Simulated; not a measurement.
# LuN (Fm-3m): from the cell to its phonons, part 3 of 3

Aim: the phonons of LuN (Fm-3m) at a cell relaxed beforehand at this level. After the zone centre comes a 4×4×4 q mesh on a 16×16×16 k mesh.

DFT PBEsol, scalar-relativistic, plane waves, PAW; PAW set soft_1.

So far, highest frequency on the path or at a solved wavevector (cm⁻¹): step 3 (phonons on a q mesh) 601.

## (4) Finite displacements in a supercell

Finite displacements in a 2×2×2 supercell give force constants from forces alone. They are exact at the wavevectors that the supercell holds, where they check the linear-response result.

Input file input.yaml:

```yaml
crystal:
  lattice:
    - [0.0, 2.3508731303, 2.3508731303]
    - [2.3508731303, 0.0, 2.3508731303]
    - [2.3508731303, 2.3508731303, 0.0]
  atoms:
    - { symbol: Lu, position: [0.0, 0.0, 0.0] }
    - { symbol: "N", position: [0.5, 0.5, 0.5] }
kpoints:
  mp_grid: { grid: [16, 16, 16] }
hamiltonian:
  xc: pbesol
  pseudopotentials: { kind: paw, paw: { folder: soft_1 }, xc_functional: pbe }
scf:
  occupations: { method: methfessel_paxton, width: 0.2 }
output:
  eigenvalues: true
phonons:
  method: fd
  supercell: [2, 2, 2]
  temperatures: { t_max: 1000, t_step: 50 }
  qpath:
    path:
      - [[0.0, 0.0, 0.0], [0.5, 0.0, 0.5], [0.625, 0.25, 0.625]]
      - [[0.375, 0.375, 0.75], [0.0, 0.0, 0.0], [0.5, 0.5, 0.5], [0.5, 0.25, 0.75], [0.5, 0.0, 0.5]]
    npoints: 10
```

The run is started by

```console
> dft run input.yaml --threads 4 --pin off --max-ram 10240MiB --backend cpu --events-out ev --progress --plain --runs-dir out
```

Numbers of over 12 decimals in the logs are rounded to 6 here.

Output:

```text
[...]
Crystal: 16 atoms, lattice volume = 207.878 Å³
Basis set: ecut = 420 eV, 4015 PW (Γ), exchange–correlation on 90×90×90 points (8 copies of the dense FFT grid, shifted against one another)
Bands: 136, of which v1, the nominal top of the filled ones, is band 120 counted from 1 (119 counted from 0)
Symmetry: 384 space group operations
k-points: 29 of 512
[...]
SCF iter   1: F=—  HF=-119955.553961 eV  |F-HF|=—  |Δ(HF+E_count)|=         —  Δρ=1.02e-7  dr2=1.51e-11  ethr=1.00e-12  ⟨swp⟩=3.3  Hψ=10656  notcnv=0  defer=15
[...]
SCF iter   2: F=-119955.553961 eV  HF=-119955.553961 eV  |F-HF|=5.82e-11  |Δ(HF+E_count)|=  4.37e-11  S|Δr|=    0.00e0  Δρ=5.86e-8  dr2=5.42e-12  ethr=1.00e-12  ⟨swp⟩=8.6  Hψ=22912  notcnv=0
SCF 1 converged in 2 iterations: F = -119955.553961 eV  dr2 = 5.42e-12
[...]
Crystal: 2 atoms, lattice volume = 25.985 Å³
Basis set: ecut = 420 eV, 531 PW (Γ), exchange–correlation on 48×48×48 points (8 copies of the dense FFT grid, shifted against one another)
Bands: 19, of which v1, the nominal top of the filled ones, is band 15 counted from 1 (14 counted from 0)
Symmetry: 48 space group operations
k-points: 145 of 4096
[...]
SCF iter   2: F=-14994.444245 eV  HF=-14994.444245 eV  |F-HF|=7.28e-12  |Δ(HF+E_count)|=   1.36e-6  S|Δr|=    0.00e0  Δρ=1.45e-7  dr2=5.80e-12  ethr=1.00e-12  ⟨swp⟩=10.2  Hψ=18334  notcnv=0
SCF 2 converged in 2 iterations: F = -14994.444245 eV  dr2 = 5.80e-12
[...]
Symmetry: 8 space group operations
k-points: 59 of 512 (time reversal used)
[...]
SCF iter  12: F=-119955.553918 eV  HF=-119955.553918 eV  |F-HF|=2.91e-11  |Δ(HF+E_count)|=    0.00e0  S|Δr|=    0.00e0  Δρ=3.32e-8  dr2=2.16e-12  ethr=1.00e-12  ⟨swp⟩=9.4  Hψ=65193  notcnv=0
SCF 3 converged in 12 iterations: F = -119955.553918 eV  dr2 = 2.16e-12
[...]
SCF iter  11: F=-119955.553932 eV  HF=-119955.553932 eV  |F-HF|=4.37e-11  |Δ(HF+E_count)|=  1.46e-11  S|Δr|=    0.00e0  Δρ=2.69e-8  dr2=1.69e-12  ethr=1.00e-12  ⟨swp⟩=8.7  Hψ=58639  notcnv=0
SCF 4 converged in 11 iterations: F = -119955.553932 eV  dr2 = 1.69e-12
[...]
SCF converged after 2 iterations
[...]
Free energy (F): -119955.553961 eV
[...]
Internal energy: -119955.556770 eV  (E = F + TS)
E sigma→0 (E₀):  -119955.554663 eV
Entropy (-TS):   0.002810 eV (0.176 meV/atom)
Fermi energy:    17.218140 eV
[...]
--- Band table (eV; the first three rows and the last of 29) ---
  k-point 0: bands = [... 116 lower, 16.6568, 16.9719, 16.9719, 16.9719, 17.3167, 17.3167, 17.3167, 20.3995, ... 12 higher]
  k-point 1: bands = [... 116 lower, 16.5581, 16.9779, 17.1404, 17.1404, 17.4464, 17.4464, 17.4464, 20.4484, ... 12 higher]
  k-point 2: bands = [... 116 lower, 16.2892, 16.2892, 16.7072, 16.7072, 18.1280, 18.1280, 18.1280, 20.5289, ... 12 higher]
  k-point 28: bands = [... 116 lower, 15.8612, 15.8612, 15.8612, 15.8612, 19.7937, 19.7937, 19.7937, 19.7937, ... 12 higher]
--- Phonons: 2 displaced members + reference (amplitude 0.0025 Å, Σ member SCF iterations 23) ---
  symmetry images taken by strict's conditions (phonons.symmetry_images: auto; settled by no image being taken that strict refuses)
  ASR residual: 3.988e-4 → 0.000e0 eV/Å²; symmetrization residual: 1.905e-4 eV/Å²
  largest component of a force at the reference: 1.7e-28 eV/Å
  ASR residual per site (eV/Å²): 3.99e-4 5.96e-5
  Γ frequencies (cm⁻¹): 0.00 0.00 0.00 235.30 235.30 235.30
[...]
```

The job ended after 2.5 min (4 threads of Arm Neoverse V2, shared host; peak memory 1.9 GiB; 9.8 min of CPU time).

This step gave:

```yaml
atoms_in_the_supercell: 16
sum_rule_residual_before_enforcement: 3.99e-4 eV/Å²
highest_frequency_on_the_path_or_at_a_solved_wavevector: 586.3 cm⁻¹
```

Interpolated from a 2×2×2 supercell, rough between the solved points. Phonon branches along the path, in cm⁻¹:

```
    point  branch 1  branch 2  branch 3  branch 4  branch 5  branch 6
        Γ         0         0         0       235       235       235
  halfway       111       111       141       340       340       426
        X       126       126       180       323       323       485
  halfway       124       138       178       335       357       486
        U       117       164       174       362       429       486
jump to K       117       164       174       362       429       486
  halfway        79       126       170       356       395       466
        Γ         0         0         0       235       235       235
  halfway        84        84       164       344       344       445
        L       107       107       226       429       429       586
  halfway       113       138       202       398       443       529
        W       136       163       163       377       455       455
  halfway       131       140       176       351       377       484
        X       126       126       180       323       323       485
```

The phonon branches as a text plot (rows in cm⁻¹):

```
    574 |                                      ******
    550 |                                            *
    525 |                                     *       *
    501 |                   ****             *         **
    476 |        ************   *                          ******
    452 |       *            **             *         ******
    428 |      *          *    * *              ******
    403 |                *      *          *  **     **     **
    379 |    **         *  *****             *         *****
    354 |       **     ****     ****        *               ***
    330 |   ****  ******         *        *                    **
    305 |   *                     ***      *
    281 |  *                        *    **
    257 | **                        **  **
    232 |*                           ****       ****
    208 |                                     **    ***
    183 |         **************             *         **   *****
    159 |       **      ******* **          *           *****
    134 |      * *******       **          *         *** ********
    110 |   *****       *****    ***      *   ***********
     86 |   *                **** ***    *  **
     61 |  *                     ****     **
     37 | *                         **  **
     12 |*                           ****
         Γ           X  U|K            Γ         L        W     X
```

Tetrahedra on a 24×24×24 mesh, mean over bins of 5 cm-1. Interpolated from a 2×2×2 supercell, rough between the solved points. Table of phonon density of states by wavenumber; read off at these points:

wavenumber (cm⁻¹), phonon density of states (1/cm⁻¹/cell) and a bar:
```
        2     0.0000 
       18     0.0001 
       32     0.0004 
       48     0.0011 #
       68     0.0037 ###
       82     0.0086 ######
       98     0.0187 ##############
      112     0.0399 #############################
      122     0.0409 ##############################
      128     0.0351 ##########################
      142     0.0198 ###############
      162     0.0121 #########
      178     0.0386 ############################
      192     0.0161 ############
      208     0.0086 ######
      222     0.0027 ##
      238     0.0001 
      258     0.0008 #
      272     0.0012 #
      288     0.0016 #
      302     0.0022 ##
      318     0.0029 ##
      332     0.0066 #####
      352     0.0149 ###########
      368     0.0186 ##############
      382     0.0267 ####################
      398     0.0160 ############
      412     0.0136 ##########
      428     0.0144 ###########
      448     0.0123 #########
      462     0.0060 ####
      478     0.0089 #######
      488     0.0274 ####################
      492     0.0149 ###########
      508     0.0089 #######
      522     0.0057 ####
      542     0.0037 ###
      558     0.0027 ##
      572     0.0016 #
      588     0.0000
```

At Γ the two methods differ by at most 0.0 cm⁻¹.

## (5) Outcome

```yaml
space_group_within_0p01_a: Fm-3m
volume_per_atom: 13.0 Å³
electronic_character: no gap on this mesh
highest_optical_mode_at_the_zone_centre_no_lo_to_term: 235 cm⁻¹
lowest_optical_zone_centre_mode: 235 cm⁻¹
lowest_mode_on_the_q_mesh_acoustic_modes_at_gamma_apart: 82.2 cm⁻¹
highest_frequency_on_the_path_or_at_a_solved_wavevector: 601 cm⁻¹
zero_point_energy_per_atom: 54.1 meV
heat_capacity_at_300_k: 20.7 J/(mol atoms K)
vibrational_entropy_at_300_k: 23.7 J/(mol atoms K)
debye_temperature_second_moment: 620 K
imaginary_modes_on_the_4x4x4_q_mesh: none
```

What this shows: The structure is a minimum as far as tested: no mode is imaginary at the 8 irreducible wavevectors of the 4×4×4 mesh, and the softest away from the acoustic zeros lies at 82 cm⁻¹. The optical modes at Γ form one degenerate level at 235 cm⁻¹. The highest mode in this list at Γ, 235.3 cm⁻¹, is mostly motion of N (93 % of the kinetic energy). Finite displacements and linear response differ by 0.0 cm⁻¹ in the highest zone-centre mode. With no gap, or one that is small against the smearing, the frequencies hang on the k mesh and the smearing, most of all near Kohn anomalies. Spin-orbit coupling is left out, which can matter for the heavy elements here. The PAW files were made for PBE and serve the other functionals too. A phonon run warned that its eigensolver left some bands unconverged in a pass. These are harmonic frequencies at zero temperature: anharmonic shifts, linewidths and thermal expansion are left out.

[Logs are printed without paths, hosts, clocks, repeated set-up lines and the standing remarks that a program may print on its own settings, such as how far it seeks lower states.]

[Hosts, paths, dates, database ids (printed as entryN), source tags and the programs' standing remarks are cut or masked in the printed files.]
